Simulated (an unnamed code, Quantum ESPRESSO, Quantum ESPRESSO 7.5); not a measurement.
# Work function of Cd(0001), 6 layers

Wanted: work functions and the surface dipole of Cd(0001), 6 layers at several levels.

Program: Quantum ESPRESSO 7.5. Level of theory: plane-wave DFT, PBE, GBRV ultrasoft pseudopotentials (geometry and cross-check by the unnamed code with PAW datasets; geometry under PBE). Results are calculated unless marked as measured.

Experimental background.

For Cd (polycrystalline sample, no single face), “Anisotropic work function of elemental crystals” (2019, arxiv:1902.07811) quotes earlier work: work function, loosely compared (polycrystalline sample, no single face) 4.08 eV.

This is a report of a sequence of runs, with most program output left out.

## Step 1: Set-up

The cell holds 6 atoms: 6 Cd. Cell: a = 2.980 Å, b = 2.980 Å, c = 30.051 Å, α = 90.0°, β = 90.0°, γ = 60.0°. It derives from Cd. Vacuum lies along c.

## Step 2: Geometry from the unnamed code

A relaxation in the unnamed code fixes the structure of this slab for the runs on it.

The input, input.yaml:

```yaml
crystal:
  lattice:
    - [2.98, 0.0, 0.0]
    - [1.49, 2.5807557033, 0.0]
    - [0.0, 0.0, 30.0507]
  atoms:
    - { symbol: Cd, position: [0.6666666667, 0.6666666667, 0.2662167603] }
    - { symbol: Cd, position: [0.0, 0.0, 0.3597300562] }
    - { symbol: Cd, position: [0.6666666667, 0.6666666667, 0.4532433521] }
    - { symbol: Cd, position: [0.0, 0.0, 0.5467566479] }
    - { symbol: Cd, position: [0.6666666667, 0.6666666667, 0.6402699438] }
    - { symbol: Cd, position: [0.0, 0.0, 0.7337832397] }
kpoints:
  mp_grid: { grid: [12, 12, 1] }
hamiltonian:
  xc: pbe
scf:
  occupations: { method: fermi_dirac, width: 0.1 }
  convergence: { dr2_threshold: 1.0e-08 }
efield:
  axis: 3
  dipole_correction: true
  ramp_position: 0.97
  ramp_width: 0.04
relax:
  f_tol: 0.01
  constraints: [{ sites: [2, 3] }]
output:
  write_potential: true
  write_density: true
  volumetric_format: npy
```

On the command line:

```bash
> dft run input.yaml --threads 4 --pin off --max-ram 8192MiB --backend cpu --events-out ev --progress --plain --runs-dir out
```

It took 22 s on 4 threads of Intel Xeon Platinum 8259CL at 2.50GHz (Skylake/Cascade Lake), shared host; peak memory 0.94 GiB.

Step by step:

```tsv
step	energy less that of the first step (eV)	largest force component (eV/Å)
1	0.0000	0.1212
2	-0.0296	0.0219
3	-0.0324	0.0037
```

The atoms that moved most (Å):

```tsv
atom	dx	dy	dz	length
Cd1	0.000	0.000	-0.267	0.267
Cd6	0.000	0.000	0.267	0.267
Cd5	0.000	0.000	0.158	0.158
Cd2	0.000	0.000	-0.158	0.158
```

The relaxed structure:

```cif
data_structure
_symmetry_space_group_name_H-M 'P 1'
_symmetry_Int_Tables_number 1
_cell_length_a 2.9800
_cell_length_b 2.9800
_cell_length_c 30.0507
_cell_angle_alpha 90.000
_cell_angle_beta 90.000
_cell_angle_gamma 60.000
_cell_volume 231.11
loop_
_atom_site_label
_atom_site_type_symbol
_atom_site_fract_x
_atom_site_fract_y
_atom_site_fract_z
_atom_site_occupancy
Cd1 Cd 0.66667 0.66667 0.25734 1
Cd2 Cd 0.00000 0.00000 0.35447 1
Cd3 Cd 0.66667 0.66667 0.45324 1
Cd4 Cd 0.00000 0.00000 0.54676 1
Cd5 Cd 0.66667 0.66667 0.64553 1
Cd6 Cd 0.00000 0.00000 0.74266 1
```

The relaxation lowers the energy by 5 meV an atom. Held were the atoms numbered 3 and 4; the forces quoted are those on the free ones.

Read from the output:

- free energy: -49526.5493 eV
- energy at zero smearing: -49526.5245 eV
- smearing term TS: 0.04956 eV
- Fermi energy: 6.614 eV
- symmetry operations: 6
- work function of the upper face: 3.788 eV
- work function of the lower face: 3.788 eV
- dipole along the normal: 3.89e-6 e·Å

## Step 3: Self-consistent run

The work function is the vacuum level less the Fermi level, so the run needs a vacuum wide enough for a flat potential.

Level of this step: plane-wave DFT, PBE, GBRV ultrasoft pseudopotentials (Quantum ESPRESSO 7.5).

The input, scf.in:

```
&control
  prefix = 'scf'
  outdir = './out'
  pseudo_dir = './pseudo'
  calculation = 'scf'
  tprnfor = .true.
/
&system
  ibrav = 0
  nat = 6
  ntyp = 1
  ecutwfc = 40
  ecutrho = 200
  occupations = 'smearing'
  smearing = 'mv'
  degauss = 0.02
/
&electrons
  conv_thr = 1e-07
  mixing_beta = 0.4
  electron_maxstep = 120
  mixing_mode = 'local-TF'
/
ATOMIC_SPECIES
  Cd  112.4140  cd_pbe_v1.uspp.F.UPF
CELL_PARAMETERS angstrom
  2.98000000001292 0.00000000000000 0.00000000000000
  1.49000000000646 2.58075570328881 0.00000000000000
  0.00000000000000 0.00000000000000 30.05070000000000
ATOMIC_POSITIONS crystal
  Cd  0.666666666667 0.666666666667 0.257341309418
  Cd  -0.000000000000 0.000000000000 0.354467647103
  Cd  0.666666666667 0.666666666667 0.453243352100
  Cd  0.000000000000 0.000000000000 0.546756647900
  Cd  0.666666666667 0.666666666667 0.645532352976
  Cd  -0.000000000000 0.000000000000 0.742658679315
K_POINTS automatic
  12 12 1 0 0 0
```

On the command line:

```bash
> OMP_NUM_THREADS=1 mpirun -n 4 pw.x -nk 4 -in scf.in > scf.out
```

Read from the output:

* free energy: -9365.2408 eV
* Fermi energy: 4.952 eV

The run needed 13 iterations to bring the estimated error under 1e-07 Ry; the largest force on any atom, held or free, is 0.13 eV/Å.

## Step 4: Potential by pp.x

The vacuum level is read from the electrostatic potential (plot_num = 11), averaged over planes.

The input, pot.in:

```
&inputpp
  prefix = 'scf'
  outdir = './out'
  filplot = 'pot.dat'
  plot_num = 11
/
```

On the command line:

```bash
> OMP_NUM_THREADS=1 mpirun -n 4 pp.x -in pot.in > pot.out
```

Numbers from this step:

| Quantity | Value |
| --- | --- |
| work function of the upper face | 3.786 eV |
| slope of the potential above | 7.16e-4 eV/Å |
| upper vacuum line continued to the top atoms, over the Fermi level | 3.782 eV |
| work function of the lower face | 3.786 eV |
| slope of the potential below | -4.52e-4 eV/Å |
| lower vacuum line continued to the bottom atoms, over the Fermi level | 3.783 eV |

The potential energy, planar mean oscillates, so the rows of the table below give means over windows of 2.93 Å about each position, cut where the curve ends. Its maxima inside the range that stand out by 2 % of the span (Å: eV): 9.2: 1.48, 12.1: 1.58, 15.0: 1.05, 18.0: 1.58, 20.9: 1.48. Its minima: 7.7: -14.0, 10.7: -14.1, 13.6: -14.3, 16.4: -14.3, 19.4: -14.1, 22.3: -14.0.

Electrostatic potential energy of an electron; zero at the Fermi level. The potential energy, planar mean by z; means over each step:

```tsv
z (Å)	potential energy, planar mean (eV)
1.47	3.79
4.40	3.72
7.33	-5.11
10.26	-5.57
13.19	-5.61
16.12	-5.77
19.05	-5.54
21.98	-5.47
24.91	3.37
27.84	3.79
```

Electrostatic potential energy in the ca plane at fractional y = 0.000, with atoms of Cd within 0.2 Å of it. With pseudopotentials it is smooth inside the atoms' cores, unlike the true potential.

Ten even steps from '0' (-40 eV) to '9' (4 eV), each cell a mean:
```
26899999999840002699999999985100268999999999
57999888899863225899988889997422479999999999
89998766789987678999876679998766899999999999
99998644689999889999864578999988999999999999
89998755789998888999865578999888899999999999
68999877899975346899987789998544689999999999
37999988999851003799998899986200369999999999
15899999999830001699999999984000158999999999
```
Columns run along c (16.0 Å, from fractional 0.38 to 0.91 of the cell; values clipped at the 3rd and 97th percentile), rows up along a (3.0 Å). Atoms in or near the plane, at fractional coordinates: Cd at (0.55, 0.00), Cd at (0.74, 0.00).

The vacuum is flat to 0.7 meV/Å, so its level is well defined. Inside the slab the curve depends on the local part of the pseudopotentials; only the vacuum level has a meaning of its own.

## Step 5: Planar and running averages

average.x takes the planar mean and smooths it over a window of one repeat.

The input, avg.in:

```
1
pot.dat
1.0
428
3
5.3103949719
```

On the command line:

```bash
> OMP_NUM_THREADS=1 average.x < avg.in > avg.out
```

This step gave:

| Property | Result |
| --- | --- |
| average.x's running mean inside the slab, on the run's own zero | -0.8050 eV |
| mean potential by an exact Fourier window inside the slab, on the run's own zero | -0.8001 eV |

The potential energy (planar mean) oscillates, so the rows of the table below give means over windows of 2.91 Å about each position, cut where the curve ends. Its maxima inside the range that stand out by 2 % of the span (Å: eV): 9.2: 1.49, 12.1: 1.59, 15.0: 1.05, 17.9: 1.59, 20.9: 1.45. Its minima: 7.7: -14.0, 10.7: -14.1, 13.6: -14.3, 16.4: -14.3, 19.4: -14.1, 22.3: -14.0.

Electrostatic potential energy of an electron; zero at the Fermi level; window 2.8101 Å. Table of potential energy by z; means over each step:

```tsv
z (Å)	planar mean (eV)	running mean (eV)
1.46	3.79	3.79
4.37	3.72	3.51
7.28	-5.09	-3.90
10.19	-5.60	-5.56
13.10	-5.62	-5.62
16.01	-5.86	-5.92
18.91	-5.56	-5.50
21.83	-5.52	-5.33
24.73	3.17	1.97
27.65	3.79	3.78
```

Where the running mean is not flat inside, average.x's window, rounded to the grid, doesn't match the spacings there.

## Step 6: Valence density

plot_num = 0 writes the valence density.

The input, rho.in:

```
&inputpp
  prefix = 'scf'
  outdir = './out'
  filplot = 'rho.dat'
  plot_num = 0
/
```

On the command line:

```bash
> OMP_NUM_THREADS=1 mpirun -n 4 pp.x -in rho.in > rho.out
```

Numbers from this step:

| Item | Value |
| --- | --- |
| electrons by integration | 72.00 e |

The valence density, planar mean oscillates, so the rows of the table below give means over windows of 2.93 Å about each position, cut where the curve ends. Its maxima inside the range that stand out by 2 % of the span (Å: e/Å³): 7.9: 1.24, 10.8: 1.24, 13.5: 1.23, 16.6: 1.23, 19.3: 1.24, 22.2: 1.24. Its minima: 9.2: 0.0925, 12.1: 0.0883, 15.0: 0.106, 18.0: 0.0883, 20.9: 0.0925.

Mean over planes. Table of valence density, planar mean by z; means over each step:

z (Å), valence density, planar mean (e/Å³) and a bar:
```
     1.47       0.00 
     4.40       0.00 
     7.33       0.52 #############################
    10.26       0.53 ##############################
    13.19       0.53 ##############################
    16.12       0.54 ##############################
    19.05       0.53 ##############################
    21.98       0.53 ##############################
    24.91       0.01 #
    27.84       0.00
```

Valence density in the ca plane at fractional y = 0.000, with atoms of Cd within 0.2 Å of it. It is the smooth field of the valence electrons, not physical close to the nuclei.

Values in e/Å³, 5 rows by 16 columns, each cell a mean:
```
0.9 0.1 0.2 0.1 1.3 4.1 0.4 0.1 0.2 0.1 1.8 3.7 0.2 0.0 0.0 0.0
0.2 0.1 0.5 0.2 0.2 0.6 0.1 0.2 0.4 0.1 0.3 0.6 0.1 0.0 0.0 0.0
0.1 0.2 0.7 0.2 0.1 0.2 0.1 0.3 0.7 0.1 0.1 0.2 0.1 0.0 0.0 0.0
0.3 0.1 0.3 0.2 0.4 1.4 0.2 0.2 0.3 0.1 0.6 1.3 0.1 0.0 0.0 0.0
1.3 0.1 0.2 0.1 1.8 4.0 0.5 0.1 0.2 0.1 2.4 3.6 0.3 0.0 0.0 0.0
```
Columns run along c (16.0 Å, from fractional 0.38 to 0.91 of the cell), rows up along a (3.0 Å). Atoms in or near the plane, at fractional coordinates: Cd at (0.55, 0.00), Cd at (0.74, 0.00).

The density integrates to 72.000 electrons, as the 72 of the input ask.

## Step 7: Projected density of states

projwfc.x splits the states by atom and orbital; the spilling says how much the atomic basis misses.

The input, pdos.in:

```
&projwfc
  prefix = 'scf'
  outdir = './out'
  filpdos = 'pdos'
  Emin = -3.048
  Emax = 8.952
  DeltaE = 0.1
  ngauss = 0
  degauss = 0.01
/
```

On the command line:

```bash
> OMP_NUM_THREADS=1 mpirun -n 4 projwfc.x -in pdos.in > pdos.out
```

Read from the output:

| Property | Result |
| --- | --- |
| spilling of the projection | 0.001 |

Projected DOS an atom over height of the atomic layer and energy from the Fermi level. Columns are the atomic layers from the bottom up.

Ten even steps from '_' (0.097 states/eV) to '@' (0.646 states/eV), each cell a mean:
```
@@%%****%%@@
++++====++++
++++++++++++
--::====::--
::..____..::
**##====##**
====++++====
--::++++::--
==--::::--==
----::::----
============
----====----
--::::::::--
==--::::--==
..::::::::..
--::----::--
....____....
....::::....
__........__
__..____..__
__........__
____________
```
Columns: height of the atomic layer (Å) from 7.73 to 22.3; rows upwards: energy from the Fermi level (eV) from -8.00 to 1.50.

The atomic orbitals miss 0.1 % of the occupied states; for empty states the projections can miss much more.

## Step 8: SCF with pw.x: open boundaries by the effective screening medium

The effective screening medium with bc1 puts vacuum on both sides and removes the images along the normal. The slab must sit about z = 0, symmetry is kept, and the .esm1 file holds the planar potential.

The input, esm.in:

```
&control
  prefix = 'esm'
  outdir = './out'
  pseudo_dir = './pseudo'
  calculation = 'scf'
  tprnfor = .true.
/
&system
  ibrav = 0
  nat = 6
  ntyp = 1
  ecutwfc = 40
  ecutrho = 200
  occupations = 'smearing'
  smearing = 'mv'
  degauss = 0.02
  assume_isolated = 'esm'
  esm_bc = 'bc1'
/
&electrons
  conv_thr = 1e-07
  mixing_beta = 0.4
  electron_maxstep = 120
  mixing_mode = 'local-TF'
/
ATOMIC_SPECIES
  Cd  112.4140  cd_pbe_v1.uspp.F.UPF
CELL_PARAMETERS angstrom
  2.98000000001292 0.00000000000000 0.00000000000000
  1.49000000000646 2.58075570328881 0.00000000000000
  0.00000000000000 0.00000000000000 30.05070000000000
ATOMIC_POSITIONS crystal
  Cd  0.666666666667 0.666666666667 -0.242658684949
  Cd  -0.000000000000 0.000000000000 -0.145532347263
  Cd  0.666666666667 0.666666666667 -0.046756642266
  Cd  0.000000000000 0.000000000000 0.046756653534
  Cd  0.666666666667 0.666666666667 0.145532358610
  Cd  -0.000000000000 0.000000000000 0.242658684949
K_POINTS automatic
  12 12 1 0 0 0
```

On the command line:

```bash
> OMP_NUM_THREADS=1 mpirun -n 4 pw.x -nk 4 -in esm.in > esm.out
```

Numbers from this step:

```
Fermi energy                                                   : -3.784 eV
vacuum line at the lower end of the cell, over the Fermi level : 3.784 eV
vacuum line at the upper end of the cell, over the Fermi level : 3.784 eV
```

The potential energy, planar mean oscillates, so the rows of the table below give means over windows of 2.94 Å about each position, cut where the curve ends. Its maxima inside the range that stand out by 2 % of the span (Å: eV): -5.9: 1.48, -2.9: 1.58, 0.0: 1.06, 2.9: 1.58, 5.9: 1.48. Its minima: -7.3: -14.0, -4.3: -14.1, -1.4: -14.2, 1.4: -14.2, 4.3: -14.1, 7.3: -14.0.

Electrostatic potential energy of an electron; zero at the Fermi level. The potential energy, planar mean by z; means over each step:

z (Å), potential energy, planar mean (eV) and a bar from the least value:
```
   -13.56        3.8 ##############################
   -10.62        3.7 ##############################
    -7.68       -5.1 ##
    -4.74       -5.5 #
    -1.80       -5.6 
     1.14       -5.7 
     4.08       -5.5 #
     7.02       -5.4 #
     9.96        3.4 #############################
    12.90        3.8 ##############################
```

The vacuum levels are read from the outermost 0.7 Å of the cell on either side.

The run needed 18 iterations to bring the estimated error under 1e-07 Ry; the largest force on any atom, held or free, is 0.13 eV/Å.

The upper level is 3.784 eV against 3.786 eV from the periodic run.

## Step 9: Ground state: RPBE, GBRV ultrasoft

The geometry stays; functional or pseudopotentials change.

Level of this step: plane-wave DFT, RPBE, GBRV ultrasoft pseudopotentials made under PBE (Quantum ESPRESSO 7.5). input_dft overrides the functional of the files.

The input, gbrv-rpbe.in:

```
&control
  prefix = 'gbrv-rpbe'
  outdir = './out'
  pseudo_dir = './pseudo'
  calculation = 'scf'
  tprnfor = .true.
/
&system
  ibrav = 0
  nat = 6
  ntyp = 1
  ecutwfc = 40
  ecutrho = 200
  input_dft = 'rpbe'
  occupations = 'smearing'
  smearing = 'mv'
  degauss = 0.02
/
&electrons
  conv_thr = 1e-07
  mixing_beta = 0.4
  electron_maxstep = 120
  mixing_mode = 'local-TF'
/
ATOMIC_SPECIES
  Cd  112.4140  cd_pbe_v1.uspp.F.UPF
CELL_PARAMETERS angstrom
  2.98000000001292 0.00000000000000 0.00000000000000
  1.49000000000646 2.58075570328881 0.00000000000000
  0.00000000000000 0.00000000000000 30.05070000000000
ATOMIC_POSITIONS crystal
  Cd  0.666666666667 0.666666666667 0.257341309418
  Cd  -0.000000000000 0.000000000000 0.354467647103
  Cd  0.666666666667 0.666666666667 0.453243352100
  Cd  0.000000000000 0.000000000000 0.546756647900
  Cd  0.666666666667 0.666666666667 0.645532352976
  Cd  -0.000000000000 0.000000000000 0.742658679315
K_POINTS automatic
  12 12 1 0 0 0
```

On the command line:

```bash
> OMP_NUM_THREADS=1 mpirun -n 4 pw.x -nk 4 -in gbrv-rpbe.in > gbrv-rpbe.out
```

Read from the output:

- free energy: -9371.3098 eV
- Fermi energy: 5.109 eV

## Step 10: Electrostatic potential

The input, gbrv-rpbe.pot.in:

```
&inputpp
  prefix = 'gbrv-rpbe'
  outdir = './out'
  filplot = 'gbrv-rpbe.pot.dat'
  plot_num = 11
/
```

On the command line:

```bash
> OMP_NUM_THREADS=1 mpirun -n 4 pp.x -in gbrv-rpbe.pot.in > gbrv-rpbe.pot.out
```

Read from the output:

| Item | Value |
| --- | --- |
| work function of the upper face | 3.620 eV |
| slope of the potential above | 8.49e-4 eV/Å |
| upper vacuum line continued to the top atoms, over the Fermi level | 3.616 eV |
| work function of the lower face | 3.620 eV |
| slope of the potential below | -5.40e-4 eV/Å |
| lower vacuum line continued to the bottom atoms, over the Fermi level | 3.617 eV |

The upper face goes from 3.786 eV (PBE, GBRV) to 3.620 eV, a change of -0.166 eV.

## Step 11: Self-consistent run: PBEsol, GBRV ultrasoft

Level of this step: plane-wave DFT, PBEsol, GBRV ultrasoft pseudopotentials (Quantum ESPRESSO 7.5).

gbrv-pbesol.in is the input of step 9 with these lines changed:

```diff
@@ -1,3 +1,3 @@
 &control
-  prefix = 'gbrv-rpbe'
+  prefix = 'gbrv-pbesol'
   outdir = './out'
@@ -13,3 +13,2 @@
   ecutrho = 200
-  input_dft = 'rpbe'
   occupations = 'smearing'
@@ -25,3 +24,3 @@
 ATOMIC_SPECIES
-  Cd  112.4140  cd_pbe_v1.uspp.F.UPF
+  Cd  112.4140  cd_pbesol_v1.uspp.F.UPF
 CELL_PARAMETERS angstrom
```

On the command line:

```bash
> OMP_NUM_THREADS=1 mpirun -n 4 pw.x -nk 4 -in gbrv-pbesol.in > gbrv-pbesol.out
```

Read from the output:

```
free energy  : -9345.5415 eV
Fermi energy : 4.786 eV
```

## Step 12: Potential by pp.x

The input, gbrv-pbesol.pot.in:

```
&inputpp
  prefix = 'gbrv-pbesol'
  outdir = './out'
  filplot = 'gbrv-pbesol.pot.dat'
  plot_num = 11
/
```

On the command line:

```bash
> OMP_NUM_THREADS=1 mpirun -n 4 pp.x -in gbrv-pbesol.pot.in > gbrv-pbesol.pot.out
```

Read from the output:

| Property | Result |
| --- | --- |
| work function of the upper face | 3.898 eV |
| slope of the potential above | 6.03e-4 eV/Å |
| upper vacuum line continued to the top atoms, over the Fermi level | 3.895 eV |
| work function of the lower face | 3.898 eV |
| slope of the potential below | -3.78e-4 eV/Å |
| lower vacuum line continued to the bottom atoms, over the Fermi level | 3.896 eV |

The upper face goes from 3.786 eV (PBE, GBRV) to 3.898 eV, a change of +0.112 eV.

## Step 13: SCF with pw.x: PW91, GBRV ultrasoft

Level of this step: plane-wave DFT, PW91, GBRV ultrasoft pseudopotentials made under PBE (Quantum ESPRESSO 7.5). input_dft overrides the functional of the files.

gbrv-pw91.in is the input of step 11 with these lines changed:

```diff
@@ -1,3 +1,3 @@
 &control
-  prefix = 'gbrv-pbesol'
+  prefix = 'gbrv-pw91'
   outdir = './out'
@@ -13,2 +13,3 @@
   ecutrho = 200
+  input_dft = 'pw91'
   occupations = 'smearing'
@@ -24,3 +25,3 @@
 ATOMIC_SPECIES
-  Cd  112.4140  cd_pbesol_v1.uspp.F.UPF
+  Cd  112.4140  cd_pbe_v1.uspp.F.UPF
 CELL_PARAMETERS angstrom
```

On the command line:

```bash
> OMP_NUM_THREADS=1 mpirun -n 4 pw.x -nk 4 -in gbrv-pw91.in > gbrv-pw91.out
```

This step gave:

* free energy: -9377.5686 eV
* Fermi energy: 4.899 eV

(Continued in part 2 of 2.)

[Logs are printed without paths, hosts, clocks, repeated set-up lines and the standing remarks that a program may print on its own settings, such as how far it seeks lower states.]

[Hosts, paths, dates, database ids (printed as entryN), source tags and the programs' standing remarks are cut or masked in the printed files.]

[Maps of the electrostatic potential energy from the unnamed code leave out the sawtooth potential of an applied field or a dipole correction, so their vacuum need not be flat; planar profiles and work functions include it.]
